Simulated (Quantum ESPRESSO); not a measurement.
# H (I4/mmm): potentials for phonons, part 3 of 3

Wanted: the same phonon run on H (I4/mmm) at several levels.

Quantum ESPRESSO 7.5; DFT LDA, scalar-relativistic, plane waves, PseudoDojo norm-conserving pseudopotentials.

So far. Step 5 (Zone-centre response): The acoustic modes at Γ come out as far as 0.8 cm⁻¹ from zero, where they should vanish, a small numerical error; the Born charges miss their sum rule by 4.0e-5 e, which is good. Step 6 (Zone-centre analysis): The rule moves no optical mode by more than 0.1 cm⁻¹.

## (9) Zone-centre response, LDA, JTH PAW

Level of this step: DFT LDA, scalar-relativistic, plane waves, JTH PAW pseudopotentials (Quantum ESPRESSO).

It starts from a fresh copy of the ground state of step 8.

ph.in reads:

```
phonons
&inputph
   prefix = 'x'
   outdir = './tmp'
   fildyn = 'g.dyn'
   tr2_ph = 1.0d-18
   epsil = .true.
/
0.000000000000 0.000000000000 0.000000000000
```

Launch:

```bash
$ OMP_NUM_THREADS=1 mpirun -n 4 ph.x -nk 4 -in ph.in > ph.out
```

Log:

```text
[banners, grids, parts of the stress and lines that vanish by symmetry left out]
[banner, memory and clock lines left out]
Program PHONON v.7.5

[...]
Exchange-correlation= PW
                           (   1   4   0   0   0   0   0)
[...]
kinetic-energy cut-off    =      40.0000  Ry
     charge density cut-off    =     200.0000  Ry
     convergence threshold     =      1.0E-18
[...]
Exchange-correlation= PW
                           (   1   4   0   0   0   0   0)
[...]
q = (   0.0000000   0.0000000   0.0000000 )
     17 Sym.Ops. (with q -> -q+G )
     G cutoff =  134.5058  (   4677 G-vectors)     FFT grid: ( 24, 24, 24)
     G cutoff =  107.6046  (   3367 G-vectors)  smooth grid: ( 24, 24, 24)
     number of k points=   163
[...]
Mode symmetry, D_4h(4/mmm) point group:
[...]
Dielectric constant
[...]
End of electric fields calculation
          Dielectric constant in cartesian axis
[...]
atom    2  H     Mean Z*:        0.00058
      Ex  (        0.00058        0.00000        0.00000 )
      Ey  (        0.00000        0.00058        0.00000 )
      Ez  (       -0.00000       -0.00000        0.00058 )
          Effective charges Sum: Mean:        0.00116
[...]
Effective charges (d Force / dE) in cartesian axis with asr applied:
           atom    1  H     Mean Z*:       -0.00000
[...]
atom    2  H     Mean Z*:        0.00000
[...]
q = (    0.000000000   0.000000000   0.000000000 )
[...]
freq (    1) =      -0.054717 [THz] =      -1.825166 [cm-1]
     freq (    2) =      -0.054717 [THz] =      -1.825166 [cm-1]
     freq (    3) =      -0.039683 [THz] =      -1.323691 [cm-1]
     freq (    4) =       6.440897 [THz] =     214.845199 [cm-1]
     freq (    5) =       6.440897 [THz] =     214.845199 [cm-1]
     freq (    6) =     122.028464 [THz] =    4070.431414 [cm-1]
[...]
Mode symmetry, D_4h(4/mmm) point group:
     freq (   1-   2) =         -1.8  [cm-1]   --> E_u  X_5' M_5'  I
     freq (   3-   3) =         -1.3  [cm-1]   --> A_2u X_4' M_4'  I
     freq (   4-   5) =        214.8  [cm-1]   --> E_g  X_5  M_5   R
     freq (   6-   6) =       4070.4  [cm-1]   --> A_1g X_1  M_1   R
```

Elapsed: 6.5 s, on 4 MPI ranks of Arm Neoverse V2, shared host.

This step gave:

| Property | Result |
| --- | --- |
| miss of the charge sum rule | 0.00116 e |
| largest acoustic frequency at the zone centre before the sum rule | -1.83 cm⁻¹ |
| highest optical zone-centre mode (no LO-TO term) | 4070 cm⁻¹ |
| lowest optical zone-centre mode | 214.8 cm⁻¹ |
| mean high-frequency dielectric constant | 2.083 |

Born charge (rows field, columns displacement), before the sum rule (e), principal values of the symmetric part by kind of site:

| atom | atoms with these values | low | middle | high | mean |
| --- | --- | --- | --- | --- | --- |
| H1 | 2 | 0.0006 | 0.0006 | 0.0006 | 0.0006 |

In full for H1:

```
0.0006 0.0000 0.0000
0.0000 0.0006 0.0000
0.0000 0.0000 0.0006
```

The acoustic modes at Γ come out as far as 1.8 cm⁻¹ from zero, where they should vanish, a small numerical error; the Born charges miss their sum rule by 0.0012 e, which is good.

## (10) Zone-centre analysis, LDA, JTH PAW

dynmat.in reads:

```
&input
   fildyn = 'g.dyn'
   asr = 'crystal'
   fileig = 'dynmat.eig'
   lperm = .true.
/
```

Launch:

```bash
$ dynmat.x -in dynmat.in > dynmat.out
```

Log:

```text
[banners, grids, parts of the stress and lines that vanish by symmetry left out]
[banner, memory and clock lines left out]
Program DYNMAT v.7.5

     Reading Dynamical Matrix from file g.dyn
     ...Force constants read
     ...epsilon and Z* read
     Acoustic Sum Rule: || Z*(ASR) - Z*(orig)|| =    1.422003E-03
     Acoustic Sum Rule: ||dyn(ASR) - dyn(orig)||=    3.766962E-07
     A direction for q was not specified:TO-LO splitting will be absent

     Polarizability (A^3 units)
     multiply by 0.734690 for Clausius-Mossotti correction
         1.079272    0.000000    0.000000
         0.000000    1.079272    0.000000
[...]
IR activities are in (D/A)^2/amu units

# mode   [cm-1]    [THz]      IR
    1     -0.00   -0.0000    0.0000
    2      0.00    0.0000    0.0000
    3      0.00    0.0000    0.0000
    4    214.85    6.4409    0.0000
    5    214.85    6.4409    0.0000
    6   4070.43  122.0285    0.0000

Electronic dielectric permittivity tensor (relative, adimensional)
[...]
... with zone-center polar mode contributions
[...]
0.000000    1.934577    0.000000
         0.000000    0.000000    2.380905
```

Wall time 0.47 s (1 thread).

Unit eigenvectors of the mass-weighted matrix after the sum rule; no LO-TO term. Modes at Γ:

| mode | frequency (cm⁻¹) | symmetry |
| --- | --- | --- |
| 1 | 0.0 | acoustic |
| 2 | 0.0 | acoustic |
| 3 | 0.0 | acoustic |
| 4 | 214.8 | Eg |
| 5 | 214.8 | Eg |
| 6 | 4070.4 | A1g |

With LDA and JTH PAW the highest optical mode lies at 4070 cm⁻¹, -0.0 % from the first level, in a cell 4.8 % smaller.

## (11) All levels side by side

Crystal sum rule. Levels:

| functional | potentials | ecutwfc (Ry) | k mesh | volume (Å³/atom) | pressure (GPa) | gap (eV) | optical mode 1 (cm⁻¹) | optical mode 2 (cm⁻¹) | optical mode 3 (cm⁻¹) | mean ε∞ | CPU time (s) |
| --- | --- | --- | --- | --- | --- | --- | --- | --- | --- | --- | --- |
| LDA | PseudoDojo norm-conserving | 74 | 12x12x12 | 7.624 | -0.03 | 7.184 | 215.1 | 215.1 | 4072 | 2.015 | 49.5 |
| LDA | JTH PAW | 40 | 12x12x12 | 7.256 | -0.07 | 7.023 | 214.8 | 214.8 | 4070 | 2.083 | 31 |

## (12) Summary of results

* space group after relaxation: I4/mmm
* volume per atom: 7.62 Å³
* gap on the k-mesh: 7.18 eV
* highest optical zone-centre mode (no LO-TO term): 4072 cm⁻¹
* lowest optical zone-centre mode: 215.1 cm⁻¹
* mean high-frequency dielectric constant: 2.01
* imaginary optical modes at the zone centre, first level (no q mesh in this session): none
* highest listed optical mode, LDA with PseudoDojo NC: 4072 cm⁻¹
* highest listed optical mode, LDA with JTH PAW: 4070 cm⁻¹

In words: Counted from their means, the levels span 4.9 % in volume and 0.0 % in the highest listed mode, with one functional throughout. Left out of this account: PBEsol with PseudoDojo NC, since it is gradient-corrected and no frozen-mode check or second program bears its response out; Wu-Cohen GGA with GBRV ultrasoft, since it is gradient-corrected and no frozen-mode check or second program bears its response out; vdW-DF-cx with GBRV ultrasoft, since it is gradient-corrected and no frozen-mode check or second program bears its response out. What is said of the levels holds for those shown. At the LDA level the optical modes of H (I4/mmm) at the zone centre run from 215 to 4072 cm⁻¹. These are harmonic frequencies at zero temperature: anharmonic shifts and linewidths and thermal expansion are left out. The structure comes from a database and need not be the phase that is stable at ambient conditions.

[Host names and launcher messages were left out of these logs when they were recorded.]

[Logs are printed without paths, hosts, clocks, repeated set-up lines and the standing remarks that a program may print on its own settings, such as how far it seeks lower states.]

[Hosts, paths, dates, database ids (printed as entryN), source tags and the programs' standing remarks are cut or masked in the printed files.]
